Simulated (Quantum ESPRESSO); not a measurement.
# Grüneisen parameters and expansion of KBr (Fm-3m)

Aim: how the vibrations of KBr shift with volume, and the expansion that follows.

Experimental results on record:
- volume expansion coefficient 116.1 1e-6/K and heat capacity C_P per formula unit 52.3 J/mol/K near room temperature (given in “High-Throughput Prediction of Finite-Temperature Properties using the Quasi-Harmonic Approximation”, 2016, arXiv:1603.06924)
- volume expansion coefficient 117.6 1e-6/K near room temperature (given in “Descriptors for thermal expansion in solids”, 2017, arXiv:1701.03966)

Calculated with Quantum ESPRESSO 7.5; DFT LDA, scalar-relativistic, plane waves, GBRV ultrasoft pseudopotentials.

**1. The starting structure**

It takes space group Fm-3m (No. 225, cubic). Conventional cell: a = 6.600 Å, b = 6.600 Å, c = 6.600 Å, α = 90.00°, β = 90.00°, γ = 90.00°. K has 6 Br at 3.30 Å nearest. Nearest to Br lie 6 K at 3.30 Å. Farther neighbours and most contacts between anions are not listed.

**2. A first coarse run**

Before spending time, one coarse run tells the gap and the pressure of the starting cell.

File probe.in:

```
&CONTROL
  calculation = 'scf'
  prefix      = 'x'
  outdir      = './tmp'
  pseudo_dir  = './pseudo'
  tprnfor     = .true.
  tstress     = .true.
  verbosity   = 'high'
/
&SYSTEM
  ibrav       = 0
  nat         = 2
  ntyp        = 2
  ecutwfc     = 40.0
  ecutrho     = 240.0
  occupations = 'smearing'
  smearing    = 'gaussian'
  degauss     = 0.01
/
&ELECTRONS
  conv_thr         = 1.0d-07
  mixing_beta      = 0.7
  electron_maxstep = 100
/
ATOMIC_SPECIES
 K      39.0983  K.upf
 Br     79.9040  Br.upf
CELL_PARAMETERS angstrom
     0.000000000    3.300000000    3.300000000
     3.300000000    0.000000000    3.300000000
     3.300000000    3.300000000    0.000000000
ATOMIC_POSITIONS crystal
 K      0.000000000   0.000000000   0.000000000
 Br     0.500000000   0.500000000   0.500000000
K_POINTS automatic
 6 6 6 0 0 0
```

Run with:

```sh
$ OMP_NUM_THREADS=1 mpirun -n 4 pw.x -nk 4 -in probe.in > probe.out
```

The program printed:

```text
Program PWSCF v.7.5

     This program is part of the open-source Quantum ESPRESSO suite
     for quantum simulation of materials; please cite
         "P. Giannozzi et al., J. Phys.:Condens. Matter 21 395502 (2009);
         "P. Giannozzi et al., J. Phys.:Condens. Matter 29 465901 (2017);
         "P. Giannozzi et al., J. Chem. Phys. 152 154105 (2020);
     in publications or presentations arising from this work. More details at

     Message from routine setup:
     using ibrav=0 with symmetry is DISCOURAGED, use correct ibrav instead

     G-vector sticks info
     --------------------
     sticks:   dense  smooth     PW     G-vecs:    dense   smooth      PW
     Sum        1285     847    253                30467    16529    2733

     Using Slab Decomposition

     bravais-lattice index     =            0
     lattice parameter (alat)  =       8.8192  a.u.
     unit-cell volume          =     485.0298 (a.u.)^3
     number of atoms/cell      =            2
     number of atomic types    =            2
     number of electrons       =        16.00
     number of Kohn-Sham states=           12
     kinetic-energy cutoff     =      40.0000  Ry
     charge density cutoff     =     240.0000  Ry
     scf convergence threshold =      1.0E-07
     mixing beta               =       0.7000
     number of iterations used =            8  plain     mixing
     Exchange-correlation=  SLA  PZ   NOGX NOGC
                           (   1   1   0   0   0   0   0)

     celldm(1)=   8.819172  celldm(2)=   0.000000  celldm(3)=   0.000000
     celldm(4)=   0.000000  celldm(5)=   0.000000  celldm(6)=   0.000000

     crystal axes: (cart. coord. in units of alat)
               a(1) = (   0.000000   0.707107   0.707107 )
               a(2) = (   0.707107   0.000000   0.707107 )
               a(3) = (   0.707107   0.707107   0.000000 )

     reciprocal axes: (cart. coord. in units 2 pi/alat)
               b(1) = ( -0.707107  0.707107  0.707107 )
               b(2) = (  0.707107 -0.707107  0.707107 )
               b(3) = (  0.707107  0.707107 -0.707107 )

     PseudoPot. # 1 for K  read from file:
     ./pseudo/K.upf
     Pseudo is Ultrasoft + core correction, Zval =  9.0
     Using radial grid of  841 points,  6 beta functions with:
                l(1) =   0
                l(2) =   0
                l(3) =   1
                l(4) =   1
                l(5) =   2
                l(6) =   2
     Q(r) pseudized with  6 coefficients,  rinner =    1.500   1.500   1.500
                                                       1.500   1.500

     PseudoPot. # 2 for Br read from file:
     ./pseudo/Br.upf
     Pseudo is Ultrasoft + core correction, Zval =  7.0
     Using radial grid of  879 points,  6 beta functions with:
                l(1) =   0
                l(2) =   0
                l(3) =   1
                l(4) =   1
                l(5) =   2
                l(6) =   2
     Q(r) pseudized with  8 coefficients,  rinner =    1.100   1.100   1.100
                                                       1.100   1.100

     atomic species   valence    mass     pseudopotential
     K                 9.00    39.09830     K ( 1.00)
     Br                7.00    79.90400     Br( 1.00)

     48 Sym. Ops., with inversion, found

                                    s                        frac. trans.

      isym =  1     identity

 cryst.   s( 1) = (     1          0          0      )
                  (     0          1          0      )
                  (     0          0          1      )

 cart.    s( 1) = (  1.0000000 -0.0000000  0.0000000 )
                  ( -0.0000000  1.0000000  0.0000000 )
                  ( -0.0000000  0.0000000  1.0000000 )

      isym =  2     180 deg rotation - cart. axis [0,0,1]

 cryst.   s( 2) = (     0          1         -1      )
                  (     1          0         -1      )
                  (     0          0         -1      )

 cart.    s( 2) = ( -1.0000000  0.0000000  0.0000000 )
                  (  0.0000000 -1.0000000  0.0000000 )
                  (  0.0000000 -0.0000000  1.0000000 )

      isym =  3     180 deg rotation - cart. axis [0,1,0]

 cryst.   s( 3) = (     0         -1          1      )
                  (     0         -1          0      )
                  (     1         -1          0      )

 cart.    s( 3) = ( -1.0000000 -0.0000000 -0.0000000 )
                  (  0.0000000  1.0000000 -0.0000000 )
                  (  0.0000000  0.0000000 -1.0000000 )

      isym =  4     180 deg rotation - cart. axis [1,0,0]

 cryst.   s( 4) = (    -1          0          0      )
                  (    -1          0          1      )
                  (    -1          1          0      )

 cart.    s( 4) = (  1.0000000  0.0000000 -0.0000000 )
                  ( -0.0000000 -1.0000000 -0.0000000 )
                  ( -0.0000000 -0.0000000 -1.0000000 )

      isym =  5     180 deg rotation - cart. axis [1,1,0]

 cryst.   s( 5) = (    -1          0          1      )
[...]
cart.    s( 5) = ( -0.0000000  1.0000000 -0.0000000 )
[...]
isym =  6     180 deg rotation - cart. axis [1,-1,0]

 cryst.   s( 6) = (     0         -1          0      )
[...]
cart.    s( 6) = (  0.0000000 -1.0000000 -0.0000000 )
[...]
isym =  7      90 deg rotation - cart. axis [0,0,-1]

 cryst.   s( 7) = (     0          1          0      )
[...]
cart.    s( 7) = (  0.0000000  1.0000000  0.0000000 )
[...]
isym =  8      90 deg rotation - cart. axis [0,0,1]

 cryst.   s( 8) = (     1          0         -1      )
[...]
cart.    s( 8) = ( -0.0000000 -1.0000000  0.0000000 )
[...]
isym =  9     180 deg rotation - cart. axis [1,0,1]

 cryst.   s( 9) = (    -1          1          0      )
[...]
cart.    s( 9) = (  0.0000000  0.0000000  1.0000000 )
[...]
isym = 10     180 deg rotation - cart. axis [-1,0,1]

 cryst.   s(10) = (     0          0         -1      )
[...]
cart.    s(10) = ( -0.0000000  0.0000000 -1.0000000 )
[...]
isym = 11      90 deg rotation - cart. axis [0,1,0]

 cryst.   s(11) = (     0          0          1      )
[...]
cart.    s(11) = ( -0.0000000 -0.0000000  1.0000000 )
[...]
isym = 12      90 deg rotation - cart. axis [0,-1,0]

 cryst.   s(12) = (     1         -1          0      )
[...]
7.0540   8.7442  10.6369  10.6372

     occupation numbers
     1.0000   1.0000   1.0000   1.0000   1.0000   1.0000   1.0000   1.0000
     0.0000   0.0000   0.0000   0.0000

          k = 0.2357 0.0000-0.0000 (  2061 PWs)   bands (ev):

   -26.6454 -11.5901 -10.3230 -10.3230 -10.2479   0.3217   0.7195   0.7195
     5.6644   7.5185   8.8586   8.8586

     occupation numbers
     1.0000   1.0000   1.0000   1.0000   1.0000   1.0000   1.0000   1.0000
     0.0000   0.0000   0.0000   0.0000

          k = 0.3536 0.1179-0.1179 (  2059 PWs)   bands (ev):

   -26.6428 -11.6192 -10.3294 -10.3277 -10.2033  -0.0375   0.5412   0.5940
     6.6263   7.4116   9.5500   9.6203

     occupation numbers
     1.0000   1.0000   1.0000   1.0000   1.0000   1.0000   1.0000   1.0000
     0.0000   0.0000   0.0000   0.0000

          k =-0.2357-0.4714 0.4714 (  2070 PWs)   bands (ev):

   -26.6408 -11.6507 -10.3381 -10.3281 -10.1543  -0.2740   0.3725   0.4725
     7.2511   8.3194   9.7886  10.1244

     occupation numbers
     1.0000   1.0000   1.0000   1.0000   1.0000   1.0000   1.0000   1.0000
     0.0000   0.0000   0.0000   0.0000

          k =-0.1179-0.3536 0.3536 (  2071 PWs)   bands (ev):

   -26.6413 -11.6552 -10.3454 -10.3197 -10.1460  -0.2387   0.4117   0.4691
     7.2306   8.2408   9.5992   9.6459

     occupation numbers
     1.0000   1.0000   1.0000   1.0000   1.0000   1.0000   1.0000   1.0000
     0.0000   0.0000   0.0000   0.0000

          k = 0.0000-0.2357 0.2357 (  2071 PWs)   bands (ev):

[...]
occupation numbers
[...]
k = 0.4714 0.0000-0.0000 (  2064 PWs)   bands (ev):

[...]
occupation numbers
[...]
k =-0.1179-0.5893 0.5893 (  2074 PWs)   bands (ev):

[...]
occupation numbers
[...]
k =-0.0000-0.4714 0.4714 (  2079 PWs)   bands (ev):

[...]
occupation numbers
[...]
k =-0.7071 0.0000 0.0000 (  2068 PWs)   bands (ev):

   -26.6394 -11.4543 -10.4131 -10.3526 -10.3526  -0.0418   0.5134   0.5134
     6.3773   7.6671   9.9496  10.0165

     occupation numbers
     1.0000   1.0000   1.0000   1.0000   1.0000   1.0000   1.0000   1.0000
     0.0000   0.0000   0.0000   0.0000

          k =-0.2357-0.4714 0.7071 (  2071 PWs)   bands (ev):

   -26.6408 -11.5972 -10.3564 -10.3370 -10.2096  -0.1055   0.4161   0.4489
     7.3650   7.5331   9.4122  10.3417

     occupation numbers
     1.0000   1.0000   1.0000   1.0000   1.0000   1.0000   1.0000   1.0000
     0.0000   0.0000   0.0000   0.0000

          k =-0.1179-0.3536 0.5893 (  2072 PWs)   bands (ev):

   -26.6398 -11.5848 -10.3671 -10.3532 -10.2052  -0.0640   0.2549   0.3940
     7.7111   8.1113   9.0662   9.7065

     occupation numbers
     1.0000   1.0000   1.0000   1.0000   1.0000   1.0000   1.0000   1.0000
     0.0000   0.0000   0.0000   0.0000

          k =-0.7071 0.2357 0.0000 (  2090 PWs)   bands (ev):

   -26.6394 -11.5188 -10.3985 -10.3678 -10.2602   0.0676   0.3079   0.3396
     7.1175   8.4124   8.8085   9.7991

     occupation numbers
     1.0000   1.0000   1.0000   1.0000   1.0000   1.0000   1.0000   1.0000
     0.0000   0.0000   0.0000   0.0000

     the Fermi energy is     1.9963 ev

!    total energy              =    -103.77743876 Ry
     estimated scf accuracy    <       0.00000002 Ry
     smearing contrib. (-TS)   =      -0.00000000 Ry
     internal energy E=F+TS    =    -103.77743876 Ry

     The total energy is F=E-TS. E is the sum of the following terms:
     one-electron contribution =     -29.56213863 Ry
     hartree contribution      =      19.34583560 Ry
     xc contribution           =     -34.76326054 Ry
     ewald contribution        =     -58.79787518 Ry

     convergence has been achieved in   7 iterations

     Forces acting on atoms (cartesian axes, Ry/au):

     atom    1 type  1   force =    -0.00000000    0.00000000   -0.00000000
     atom    2 type  2   force =    -0.00000000   -0.00000000    0.00000000
     The non-local contrib.  to forces
     atom    1 type  1   force =     0.00000000   -0.00000000   -0.00000000
     atom    2 type  2   force =    -0.00000000    0.00000000   -0.00000000
     The ionic contribution  to forces
     atom    1 type  1   force =     0.00000000    0.00000000    0.00000000
     atom    2 type  2   force =     0.00000000   -0.00000000    0.00000000
     The local contribution  to forces
     atom    1 type  1   force =     0.00000000    0.00000000    0.00000000
     atom    2 type  2   force =    -0.00000000   -0.00000000   -0.00000000
     The core correction contribution to forces
     atom    1 type  1   force =    -0.00000000    0.00000000    0.00000000
     atom    2 type  2   force =    -0.00000000    0.00000000   -0.00000000
     The Hubbard contrib.    to forces
     atom    1 type  1   force =     0.00000000    0.00000000    0.00000000
     atom    2 type  2   force =     0.00000000    0.00000000    0.00000000
     The SCF correction term to forces
     atom    1 type  1   force =     0.00000000   -0.00000000   -0.00000000
     atom    2 type  2   force =     0.00000000   -0.00000000   -0.00000000

     Total force =     0.000000     Total SCF correction =     0.000000

     Computing stress (Cartesian axis) and pressure

          total   stress  (Ry/bohr**3)                   (kbar)     P=      -22.39
  -0.00015220   0.00000000  -0.00000000          -22.39        0.00       -0.00
  -0.00000000  -0.00015220  -0.00000000           -0.00      -22.39       -0.00
   0.00000000   0.00000000  -0.00015220            0.00        0.00      -22.39

     kinetic stress (kbar)   5474.58      0.00      0.00
                                0.00   5474.58      0.00
                                0.00      0.00   5474.58

     local   stress (kbar)   -834.95     -0.00      0.00
                               -0.00   -834.95      0.00
                                0.00      0.00   -834.95

     nonloc. stress (kbar)    964.79      0.00      0.00
                                0.00    964.79      0.00
                                0.00      0.00    964.79

     hartree stress (kbar)   1955.80     -0.00      0.00
                               -0.00   1955.80      0.00
                                0.00      0.00   1955.80

     exc-cor stress (kbar)   4730.38      0.00      0.00
                                0.00   4730.38      0.00
                                0.00      0.00   4730.38

     corecor stress (kbar)  -6368.71     -0.00     -0.00
                               -0.00  -6368.71     -0.00
                               -0.00     -0.00  -6368.71

     ewald   stress (kbar)  -5944.28      0.00      0.00
                                0.00  -5944.28      0.00
                                0.00      0.00  -5944.28

     hubbard stress (kbar)      0.00      0.00      0.00
                                0.00      0.00      0.00
                                0.00      0.00      0.00

     DFT-D   stress (kbar)      0.00      0.00      0.00
[...]
XDM     stress (kbar)      0.00      0.00      0.00
[...]
dft-nl  stress (kbar)      0.00      0.00      0.00
                                0.00      0.00      0.00
                                0.00      0.00      0.00

     TS-vdW  stress (kbar)      0.00      0.00      0.00
                                0.00      0.00      0.00
                                0.00      0.00      0.00

     MDB     stress (kbar)      0.00      0.00      0.00
                                0.00      0.00      0.00
                                0.00      0.00      0.00

     3D-RISM stress (kbar)      0.00      0.00      0.00
                                0.00      0.00      0.00
                                0.00      0.00      0.00

     Writing all to output data dir ./tmp/x.save/ :
     XML data file, charge density, pseudopotentials, collected wavefunctions

   JOB DONE.
```

Elapsed: 4.1 s, on 4 MPI ranks of Arm Neoverse V1, shared host; 16 s of CPU time.

Numbers from this step:

```
volume per atom   : 35.94 Å³
pressure          : -2.239 GPa
gap on the k-mesh : 4.028 eV
```

The start is under -2.2 GPa at this level and looks like an insulator or semiconductor on this mesh.

(Part 1 of 8 ends here.)

[Logs are printed without paths, hosts, clocks, repeated set-up lines and the standing remarks that a program may print on its own settings, such as how far it seeks lower states.]

[Hosts, paths, dates, database ids (printed as entryN), source tags and the programs' standing remarks are cut or masked in the printed files.]

[A step with changed settings may run another functional than the one named; its input shows which.]

[Of the runs on displaced cells, only some may be shown.]
